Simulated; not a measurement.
## How CaF2 (Fluorite, Fm-3m) expands on warming

Aim: the lattice, expansion, heat capacity and bulk modulus of CaF2 (Fluorite) as it warms.

What experiment has found for this phase:
- heat capacity C_P per formula unit 68.7 J/mol/K near room temperature (given in “High-Throughput Prediction of Finite-Temperature Properties using the Quasi-Harmonic Approximation”, 2016, arXiv:1603.06924)

Main program and level: unnamed code; DFT r2SCAN, scalar-relativistic, plane waves, PAW; PAW set soft_1.

**1. Starting point**

The structure is cubic, space group Fm-3m (No. 225). Conventional cell: a = 5.462 Å, b = 5.462 Å, c = 5.462 Å, α = 90.00°, β = 90.00°, γ = 90.00°. Nearest to Ca lie 8 F at 2.37 Å. Nearest to F lie 4 Ca at 2.37 Å. Farther neighbours and most contacts between anions are not listed.

Structure file:

```cif
data_structure
_symmetry_space_group_name_H-M 'P 1'
_symmetry_Int_Tables_number 1
_cell_length_a 3.8622
_cell_length_b 3.8622
_cell_length_c 3.8622
_cell_angle_alpha 60.000
_cell_angle_beta 60.000
_cell_angle_gamma 60.000
_cell_volume 40.74
loop_
_atom_site_label
_atom_site_type_symbol
_atom_site_fract_x
_atom_site_fract_y
_atom_site_fract_z
_atom_site_occupancy
Ca1 Ca 0.00000 0.00000 0.00000 1
F2 F 0.25000 0.25000 0.25000 1
F3 F 0.75000 0.75000 0.75000 1
```

**2. Probe on a coarse mesh**

Before spending time, one coarse run tells the gap and the pressure of the starting cell.

The input, input.yaml:

```yaml
crystal:
  lattice:
    - [0.0, 2.731, 2.731]
    - [2.731, 0.0, 2.731]
    - [2.731, 2.731, 0.0]
  atoms:
    - { symbol: Ca, position: [0.0, 0.0, 0.0] }
    - { symbol: F, position: [0.25, 0.25, 0.25] }
    - { symbol: F, position: [0.75, 0.75, 0.75] }
kpoints:
  mp_grid: { grid: [6, 6, 6] }
hamiltonian:
  xc: r2scan
  pseudopotentials: { kind: paw, paw: { folder: soft_1 } }
scf:
  occupations: { method: gaussian, width: 0.1 }
  lower_state_search: "off"
output:
  forces: true
  stress: true
  eigenvalues: true
```

Launch:

```
$ dft run input.yaml --threads 18 --pin off --max-ram 92160MiB --backend cuda --events-out ev --progress --plain --runs-dir out --max-vram 78GiB
```

Numbers of over 12 decimals in the logs are rounded to 6 here.

What it wrote:

```text
Engine: dft, aarch64-unknown-linux-gnu
Pseudopotentials: kind: paw
Pseudopotential: Ca, paw, valence charge 10, recommended cutoff 500 eV (meta_gga), soft_1/Ca.paw
Pseudopotential: F, paw, valence charge 7, recommended cutoff 500 eV (meta_gga), soft_1/F.paw
Functional definition: r2SCAN
  parameter k0 = 0.174
  parameter k1 = 0.065
  parameter a1 = 4.9479
  exchange = r2scan_x(k0 = k0, k1 = k1, a1 = a1)
  correlation = r2scan_c
device memory: the entry about to start is reckoned to put 0.9 GiB on a device that reports 144.0 GiB free (of which the cap on the GPU budget leaves the run 78.0 GiB)
GPU FFT provider: cuFFT
GPU libraries: cuBLAS 13.8.1, cuFFT 12.4.0, cuSOLVER 12.3.2
GPU matrix products: emulated (plane waves: as basis.precision tells), large ones in fixed point in workspaces of 1.00 GiB
Crystal: 3 atoms, lattice volume = 40.738 Å³
Basis set: ecut = 500 eV, 1037 PW (Γ), exchange–correlation on 120×120×120 points (64 copies of the dense FFT grid, shifted against one another)
Bands: 16, of which v1, the nominal top of the filled ones, is band 12 counted from 1 (11 counted from 0)
Symmetry: 48 space group operations
Space group: Fm-3m (ITA 225), of the structure as read, at distance tolerance 3.4e-5 Å
k-points: 16 of 216
Non-local potential: Ca, projectors of the file, l = 0: 3, l = 1: 2, l = 2: 2
Non-local potential: F, projectors of the file, l = 0: 2, l = 1: 2, l = 2: 1
PAW form: soft (Blöchl's): semilocal exchange-correlation on the pseudo side does not see the compensation charge
PAW frozen core: Ca, regenerated for the run's functional (the file was generated under x = pbe(κ = 0.804, μ = 0.219515), c = pbe(β = 0.066725))
PAW frozen core: F, regenerated for the run's functional (the file was generated under x = pbe(κ = 0.804, μ = 0.219515), c = pbe(β = 0.066725))
PAW one-centre angular grid: Ca, 302 points (default); XC on 160 Gauss nodes
PAW one-centre angular grid: F, 302 points (default); XC on 160 Gauss nodes
Initial density: superposition of atomic densities (chi_scale 0.1, normalization cell, long waves kept (reshape's long-wave potential 0.00 eV rms))
Initial wavefunctions: pseudopotential atomic-orbital guess
GPU buffer pool allocated for 27000 grid points (all kernels)
GPU transforms: local potential and band sums: pruned to the plane-wave sphere, on 30×30×30
Functional: x = r2scan, c = r2scan; τ floored in thin density (d = 2e-4 eV/Å³)
SCF iter   1: F=-3444.142154 eV  HF=-3450.386348 eV  |F-HF|=6.24e0  |Δ(HF+E_count)|=         —  Δρ=1.33e-1  dr2=7.00e0  dr2_τ=1.15e-1  ethr=3.10e-3  ⟨swp⟩=6.3  Hψ=1629  notcnv=0
preconditioner: auto → none  [insulator: Δε(μ)=5.380 eV  Ē_g=17.198 eV  σ=0.100 eV  W_gap=1.00  n_scr=14 (ndim 8)  ℏωp=27.3 eV  f_vac=0.000  D(μ)=0.00/eV (n_scr^D=0)  ε∞_Penn≈3.5]
SCF iter   2: F=-3447.389221 eV  HF=-3448.489704 eV  |F-HF|=1.10e0  |Δ(HF+E_count)|=    1.90e0  Δρ=7.68e-2  dr2=1.56e0  dr2_τ=2.02e-1  ethr=3.10e-3  ⟨swp⟩=3.9  Hψ=802  notcnv=0
SCF iter   3: F=-3448.112631 eV  HF=-3448.090263 eV  |F-HF|=2.24e-2  |Δ(HF+E_count)|=   3.99e-1  Δρ=1.35e-2  dr2=7.12e-2  dr2_τ=8.89e-3  ethr=3.10e-3  ⟨swp⟩=2.2  Hψ=564  notcnv=0
SCF iter   4: F=-3448.118987 eV  HF=-3448.115363 eV  |F-HF|=3.62e-3  |Δ(HF+E_count)|=   2.51e-2  Δρ=4.81e-3  dr2=5.21e-3  dr2_τ=9.73e-4  ethr=2.97e-4  ⟨swp⟩=3.0  Hψ=702  notcnv=0
SCF iter   5: F=-3448.119296 eV  HF=-3448.119438 eV  |F-HF|=1.42e-4  |Δ(HF+E_count)|=   4.08e-3  Δρ=6.03e-4  dr2=1.65e-4  dr2_τ=1.27e-5  ethr=2.17e-5  ⟨swp⟩=2.0  Hψ=474  notcnv=0
SCF iter   6: F=-3448.119389 eV  HF=-3448.119391 eV  |F-HF|=1.71e-6  |Δ(HF+E_count)|=   4.73e-5  Δρ=8.09e-5  dr2=3.32e-6  dr2_τ=1.75e-7  ethr=6.87e-7  ⟨swp⟩=2.0  Hψ=457  notcnv=0
SCF iter   7: F=-3448.119403 eV  HF=-3448.119403 eV  |F-HF|=1.25e-9  |Δ(HF+E_count)|=   1.27e-5  Δρ=7.06e-6  dr2=9.98e-9  dr2_τ=8.42e-9  ethr=4.17e-10  ⟨swp⟩=4.2  Hψ=1474  notcnv=0
SCF iter   8: F=-3448.119403 eV  HF=-3448.119403 eV  |F-HF|=1.48e-9  |Δ(HF+E_count)|=   1.77e-9  Δρ=2.28e-6  dr2=2.00e-9  dr2_τ=2.07e-10  ethr=4.16e-11  ⟨swp⟩=1.4  Hψ=810  notcnv=0
SCF 1 converged in 8 iterations: F = -3448.119403 eV  dr2 = 2.00e-9
  greatest PAW one-centre occupation: 0.995 electrons in one spin orbital (limit 2), on the Ca atom at site 0 (counted from 0), in its partial waves of l = 0
SCF converged after 8 iterations
Free energy (F): -3448.119403 eV
Harris-Foulkes:  -3448.119403 eV  (|F-HF|=1.48e-9)
Internal energy: -3448.119403 eV  (E = F + TS)
E sigma→0 (E₀):  -3448.119403 eV
Fermi energy:    6.729300 eV
--- Per-component energies (eV) ---
  E_band       = -209.276902
  E_kinetic    = 654.539360
  E_local      = -1802.898518  (includes V_loc(G=0)·N_el)
  E_nonlocal   = 262.817158
  E_hartree    = 639.374680
  E_xc         = -281.707364
  E_vxc        = -406.701436  (∫ρ·V_xc dr)
  E_paw        = -1286.571499  (= ΣΔE_a)
  E_vpaw       = -223.254718  (= ΣTr[D̂ρ^β])
  E_aug_tail   = 0.000591  (compensation charges beyond the density's cutoff)
  E_vtau       = 27.470627  (kinetic-family band-sum trace: ∫τ·v_τ [+ j·A + Jᵃ·Aᵃ] dr)
  E_ewald      = -1633.390363
  E_core_change = -0.283449  (= ΣΔE_core)
  E_smearing   = -0.000000  (= −TS)
  E_closure    = 0.000000  (closes the sum)
  Σ components = -3448.119403   (vs F -3448.119403, Δ=0.00e0)
--- Forces (eV/Å), atoms counted from 1 ---
  atom   1  Ca    -0.00000000     0.00000000     0.00000000
  atom   2  F     -0.00000000     0.00000000     0.00000000
  atom   3  F      0.00000000     0.00000000    -0.00000000
  max |Σ_I F_I| component: 8.10e-18 eV/Å
--- Stress (GPa, compression-positive) ---
       -1.031795       0.000000      -0.000000
       -0.000000      -1.031795      -0.000000
       -0.000000       0.000000      -1.031795
  P = ⅓ Tr σ = -1.0318 GPa (-10.318 kbar)
--- Band table (eV; the first three rows and the last of 16) ---
  k-point 0: bands = [... 8 lower, 0.6525, 2.4916, 2.4916, 2.4916, 10.7067, 12.7451, 12.7451, 14.9179]
  k-point 1: bands = [... 8 lower, 0.8655, 2.2026, 2.3706, 2.3706, 11.3735, 12.7932, 12.7932, 14.6757]
  k-point 2: bands = [... 8 lower, 1.2771, 1.7214, 2.0963, 2.0963, 12.6115, 12.8887, 12.8887, 14.3967]
  k-point 15: bands = [... 8 lower, 1.3938, 2.0426, 2.4551, 2.6873, 11.7402, 13.3762, 13.4127, 13.9524]
```

Elapsed: 1.1 s, on 1 × NVIDIA GB200 with 18 threads of Arm Neoverse V2, shared host; peak memory 1.1 GiB; 1.8 s of CPU time.

Reading the cycles: dr2 is the Hartree energy of the density residual (eV), the measure of convergence; HF is the Harris–Foulkes estimate of the energy, which meets the free energy F at convergence.

This step gave:

- pressure: -1.032 GPa
- gap on the k-mesh: 7.956 eV
- volume per atom: 13.58 Å³/atom

The start is under -1.0 GPa at this level and looks like an insulator or semiconductor on this mesh.

**3. Finding the static equilibrium**

Phonons are second derivatives about a minimum, so cell and atoms are relaxed first, inside the symmetry of the start.

input.yaml, the sections that differ from step 2:

```yaml
kpoints:
  mp_grid: { grid: [8, 8, 8] }
scf:
  occupations: { method: gaussian, width: 0.02 }
  lower_state_search: "off"
relax:
  adjacent_minimum: "off"
  f_tol: 0.005
  max_steps: 80
  cell: { stress_tol: 0.05 }
# crystal, hamiltonian, output: as in step 2
```

What it wrote:

```text
[...]
Crystal: 3 atoms, lattice volume = 40.738 Å³
Basis set: ecut = 500 eV, 1037 PW (Γ), exchange–correlation on 120×120×120 points (64 copies of the dense FFT grid, shifted against one another)
Bands: 16, of which v1, the nominal top of the filled ones, is band 12 counted from 1 (11 counted from 0)
Symmetry: 48 space group operations
[...]
k-points: 29 of 512
[...]
SCF iter   1: F=-3444.141830 eV  HF=-3450.386434 eV  |F-HF|=6.24e0  |Δ(HF+E_count)|=         —  Δρ=1.33e-1  dr2=7.00e0  dr2_τ=1.15e-1  ethr=3.10e-3  ⟨swp⟩=6.6  Hψ=3091  notcnv=0
[...]
SCF iter   2: F=-3447.389199 eV  HF=-3448.489684 eV  |F-HF|=1.10e0  |Δ(HF+E_count)|=    1.90e0  Δρ=7.68e-2  dr2=1.56e0  dr2_τ=2.02e-1  ethr=3.10e-3  ⟨swp⟩=3.9  Hψ=1451  notcnv=0
[...]
SCF iter   8: F=-3448.119454 eV  HF=-3448.119454 eV  |F-HF|=1.48e-9  |Δ(HF+E_count)|=   3.42e-9  Δρ=2.07e-6  dr2=1.83e-9  dr2_τ=1.39e-10  ethr=9.64e-11  ⟨swp⟩=2.0  Hψ=1470  notcnv=0
SCF 1 converged in 8 iterations: F = -3448.119454 eV  dr2 = 1.83e-9
[...]
relax step   1: F+E_penalty+E_count = -3448.11945399 eV  Δ(F+E_penalty+E_count) = +0.000e0 eV  max|allowed force component| = 3.469e-18 eV/Å  Δτ_max = 0.0000 Å  P = -1.032 GPa  Ω = 40.738 Å³  (8 SCF iters, dr2 threshold 1.00e-7 eV, accepted)
[...]
Crystal: 3 atoms, lattice volume = 40.324 Å³
Basis set: ecut = 500 eV, 965 PW (Γ), exchange–correlation on 120×120×120 points (64 copies of the dense FFT grid, shifted against one another)
[...]
iter 1 solved again at ethr=1.18e-6 eV; its pass at ethr=3.10e-3 eV (dr2=2.83e-4 eV) is discarded
[...]
SCF iter   2: F=-3448.121321 eV  HF=-3448.121336 eV  |F-HF|=1.48e-5  |Δ(HF+E_count)|=   2.01e-3  Δρ=4.11e-4  dr2=5.08e-5  dr2_τ=5.92e-6  ethr=1.18e-6  ⟨swp⟩=2.0  Hψ=928  notcnv=0
[...]
SCF iter   5: F=-3448.121331 eV  HF=-3448.121331 eV  |F-HF|=6.78e-9  |Δ(HF+E_count)|=   1.62e-7  Δρ=4.44e-6  dr2=3.48e-9  dr2_τ=2.22e-9  ethr=1.25e-9  ⟨swp⟩=5.0  Hψ=2144  notcnv=0
SCF 2 converged in 5 iterations: F = -3448.121331 eV  dr2 = 3.48e-9
relax step   2: F+E_penalty+E_count = -3448.12133100 eV  Δ(F+E_penalty+E_count) = -1.877e-3 eV  max|allowed force component| = 2.737e-17 eV/Å  Δτ_max = 0.0000 Å  P = -0.151 GPa  Ω = 40.324 Å³  energy of the carried Pulay correction = +3.380e-4 eV  (5 SCF iters, dr2 threshold 3.00e-7 eV, accepted)
[...]
Crystal: 3 atoms, lattice volume = 40.253 Å³
[...]
SCF iter   4: F=-3448.121421 eV  HF=-3448.121421 eV  |F-HF|=3.03e-9  |Δ(HF+E_count)|=   2.66e-9  Δρ=7.57e-6  dr2=1.41e-8  dr2_τ=2.54e-9  ethr=2.37e-10  ⟨swp⟩=5.1  Hψ=2208  notcnv=0
SCF 3 converged in 4 iterations: F = -3448.121421 eV  dr2 = 1.41e-8
relax step   3: F+E_penalty+E_count = -3448.12142136 eV  Δ(F+E_penalty+E_count) = -9.036e-5 eV  max|allowed force component| = 3.161e-17 eV/Å  Δτ_max = 0.0000 Å  P = +0.003 GPa  Ω = 40.253 Å³  energy of the carried Pulay correction = +3.958e-4 eV  (4 SCF iters, dr2 threshold 5.70e-8 eV, accepted)
[...]
SCF iter   1: F=-3448.120962 eV  HF=-3448.120962 eV  |F-HF|=2.43e-7  |Δ(HF+E_count)|=         —  Δρ=5.84e-5  dr2=1.46e-7  dr2_τ=4.41e-7  ethr=9.44e-8  ⟨swp⟩=3.2  Hψ=4371  notcnv=0
[...]
SCF iter   2: F=-3448.121014 eV  HF=-3448.121014 eV  |F-HF|=5.31e-8  |Δ(HF+E_count)|=   5.21e-5  Δρ=2.79e-5  dr2=3.92e-8  dr2_τ=5.13e-8  ethr=6.08e-10  ⟨swp⟩=2.0  Hψ=768  notcnv=0
[...]
SCF iter   5: F=-3448.121014 eV  HF=-3448.121014 eV  |F-HF|=9.09e-13  |Δ(HF+E_count)|=  2.46e-11  Δρ=1.90e-7  dr2=4.42e-12  dr2_τ=2.94e-12  ethr=1.00e-12  ⟨swp⟩=5.4  Hψ=1956  notcnv=0
SCF 4 converged in 5 iterations: F = -3448.121014 eV  dr2 = 4.42e-12
relax step   4: F+E_penalty+E_count = -3448.12101388 eV  Δ(F+E_penalty+E_count) = +4.075e-4 eV  max|allowed force component| = 2.891e-17 eV/Å  Δτ_max = 0.0000 Å  P = +0.011 GPa  Ω = 40.253 Å³  stress off target by 1.11e-2 GPa  SCF on the basis re-selected at this cell (its energy is not comparable with the rows above)  (5 SCF iters)
basis re-selected at this cell: Δ(F+E_penalty+E_count) = +4.075e-4 eV, ΔP = +0.008 GPa vs the last step (what re-selecting the basis moved, of the pressure what is left beyond the Pulay correction that the steps carried, after the strain that the cell walked since its last selection, with what the two solves' SCF thresholds leave and, on support functions, any second-order correction that the steps lacked; it is no m [...]
SCF converged after 5 iterations
Free energy (F): -3448.121014 eV
[...]
Internal energy: -3448.121014 eV  (E = F + TS)
E sigma→0 (E₀):  -3448.121014 eV
Fermi energy:    6.879430 eV
[...]
--- Stress (GPa, compression-positive) ---
        0.011145      -0.000000      -0.000000
       -0.000000       0.011145      -0.000000
       -0.000000      -0.000000       0.011145
  P = ⅓ Tr σ = 0.0111 GPa (0.111 kbar)
--- Band table (eV; the first three rows and the last of 29) ---
  k-point 0: bands = [... 8 lower, 0.7296, 2.6046, 2.6046, 2.6046, 10.8933, 12.9080, 12.9080, 15.1305]
  k-point 1: bands = [... 8 lower, 0.8586, 2.4281, 2.5332, 2.5332, 11.2907, 12.9373, 12.9373, 14.9755]
  k-point 2: bands = [... 8 lower, 1.1636, 2.0538, 2.3506, 2.3506, 12.1934, 13.0076, 13.0076, 14.7190]
  k-point 28: bands = [... 8 lower, 1.8115, 1.8115, 2.5931, 2.7704, 11.9909, 13.4841, 13.8028, 13.8028]
--- Relaxed structure (3 steps of the walk, 3 accepted, 1 SCFs on fresh bases) ---
  F+E_penalty+E_count = -3448.12101388 eV   max|allowed force component| = 2.891e-17 eV/Å   (the final SCF, on the basis selected at the relaxed cell)
  cell:  # Å, volume = 40.2535 Å³
    - [0, 2.720140, 2.720140]
    - [2.720140, 0, 2.720140]
    - [2.720140, 2.720140, 0]
  atoms:
    - { symbol: Ca, position: [0, 0, 0] }
    - { symbol: F, position: [0.250000, 0.250000, 0.250000] }
    - { symbol: F, position: [0.750000, 0.750000, 0.750000] }
```

The job ended after 3.2 s (1 × NVIDIA GB200 with 18 threads; peak memory 1.1 GiB; 5.7 s of CPU time).

Step by step:

| step | energy less that of the first step (eV) | largest force component (eV/Å) | pressure (GPa) | volume (Å³) |
| --- | --- | --- | --- | --- |
| 1 | 0.0000 | 0.0000 | -1.03 | 40.74 |
| 2 | -0.0019 | 0.0000 | -0.15 | 40.32 |
| 3 | -0.0020 | 0.0000 | 0.00 | 40.25 |
| 4* | -0.0016 | 0.0000 | 0.01 | 40.25 |

Relaxation steps marked * repeat the geometry before them on a plane-wave basis chosen anew for their cell, so energy and pressure can jump there.

The run keeps the 48 symmetry operations that it works with, so distortions that break them were not tested.

| conventional cell, symmetrised | before | after | change |
| --- | --- | --- | --- |
| a (Å) | 5.462 | 5.440 | -0.4 % |
| b (Å) | 5.462 | 5.440 | -0.4 % |
| c (Å) | 5.462 | 5.440 | -0.4 % |
| volume (Å³/atom) | 13.58 | 13.42 | -1.2 % |

The relaxed structure:

```cif
data_structure
_symmetry_space_group_name_H-M 'P 1'
_symmetry_Int_Tables_number 1
_cell_length_a 3.8469
_cell_length_b 3.8469
_cell_length_c 3.8469
_cell_angle_alpha 60.000
_cell_angle_beta 60.000
_cell_angle_gamma 60.000
_cell_volume 40.25
loop_
_atom_site_label
_atom_site_type_symbol
_atom_site_fract_x
_atom_site_fract_y
_atom_site_fract_z
_atom_site_occupancy
Ca1 Ca 0.00000 0.00000 0.00000 1
F2 F 0.25000 0.25000 0.25000 1
F3 F 0.75000 0.75000 0.75000 1
```

Numbers from this step:

| Quantity | Value |
| --- | --- |
| pressure | 0.01114 GPa |
| gap on the k-mesh | 8.028 eV |
| volume per atom | 13.42 Å³/atom |

The relaxation ends with a pressure of 0.01 GPa.

**4. Relaxing to small residual forces and stress**

The relaxation is repeated with tighter thresholds on force and stress, since phonons are sensitive to what is left; a change of mesh or smearing in the input moves the cell too.

input.yaml, the sections that differ from step 3:

```yaml
crystal:
  lattice:
    - [0.0, 2.7201395411, 2.7201395411]
    - [2.7201395411, 0.0, 2.7201395411]
    - [2.7201395411, 2.7201395411, 0.0]
  atoms:
    - { symbol: Ca, position: [0.0, 0.0, 0.0] }
    - { symbol: F, position: [0.25, 0.25, 0.25] }
    - { symbol: F, position: [0.75, 0.75, 0.75] }
scf:
  occupations: { method: fixed }
  lower_state_search: "off"
relax:
  adjacent_minimum: "off"
  f_tol: 0.001
  max_steps: 60
  cell: { stress_tol: 0.01 }
# kpoints, hamiltonian, output: as in step 3
```

What it wrote:

```text
[...]
Crystal: 3 atoms, lattice volume = 40.253 Å³
Basis set: ecut = 500 eV, 965 PW (Γ), exchange–correlation on 120×120×120 points (64 copies of the dense FFT grid, shifted against one another)
Bands: 16, of which v1, the nominal top of the filled ones, is band 12 counted from 1 (11 counted from 0)
Symmetry: 48 space group operations
[...]
k-point 28: bands = [... 8 lower, 1.8106, 1.8106, 2.5922, 2.7694, 11.9895, 13.4825, 13.8011, 13.8011]
--- Relaxed structure (2 steps of the walk, 2 accepted, 1 SCFs on fresh bases) ---
[...]
cell:  # Å, volume = 40.2578 Å³
    - [0, 2.720236, 2.720236]
    - [2.720236, 0, 2.720236]
    - [2.720236, 2.720236, 0]
  atoms:
    - { symbol: Ca, position: [0, 0, 0] }
    - { symbol: F, position: [0.25, 0.25, 0.25] }
    - { symbol: F, position: [0.75, 0.75, 0.75] }
[key lines of the parts left out:]
SCF converged after 4 iterations
Free energy (F): -3448.121010 eV
Fermi energy:    2.864482 eV
P = ⅓ Tr σ = 0.0016 GPa (0.016 kbar)
```

Run time: 2.7 s. Hardware: 1 × NVIDIA GB200 with 18 threads; peak memory 1.1 GiB.

Little changed from the start: no atom moved by 0.005 Å and no cell edge by 0.1 %.

Numbers from this step:

```
pressure          : 0.001592 GPa
gap on the k-mesh : 8.027 eV
```

The residual pressure is 0.0016 GPa, small enough for phonons.

(Part 1 of 2 ends here.)

[Logs are printed without paths, hosts, clocks, repeated set-up lines and the standing remarks that a program may print on its own settings, such as how far it seeks lower states.]

[Hosts, paths, dates, database ids (printed as entryN), source tags and the programs' standing remarks are cut or masked in the printed files.]

[A step with changed settings may run another functional than the one named; its input shows which.]
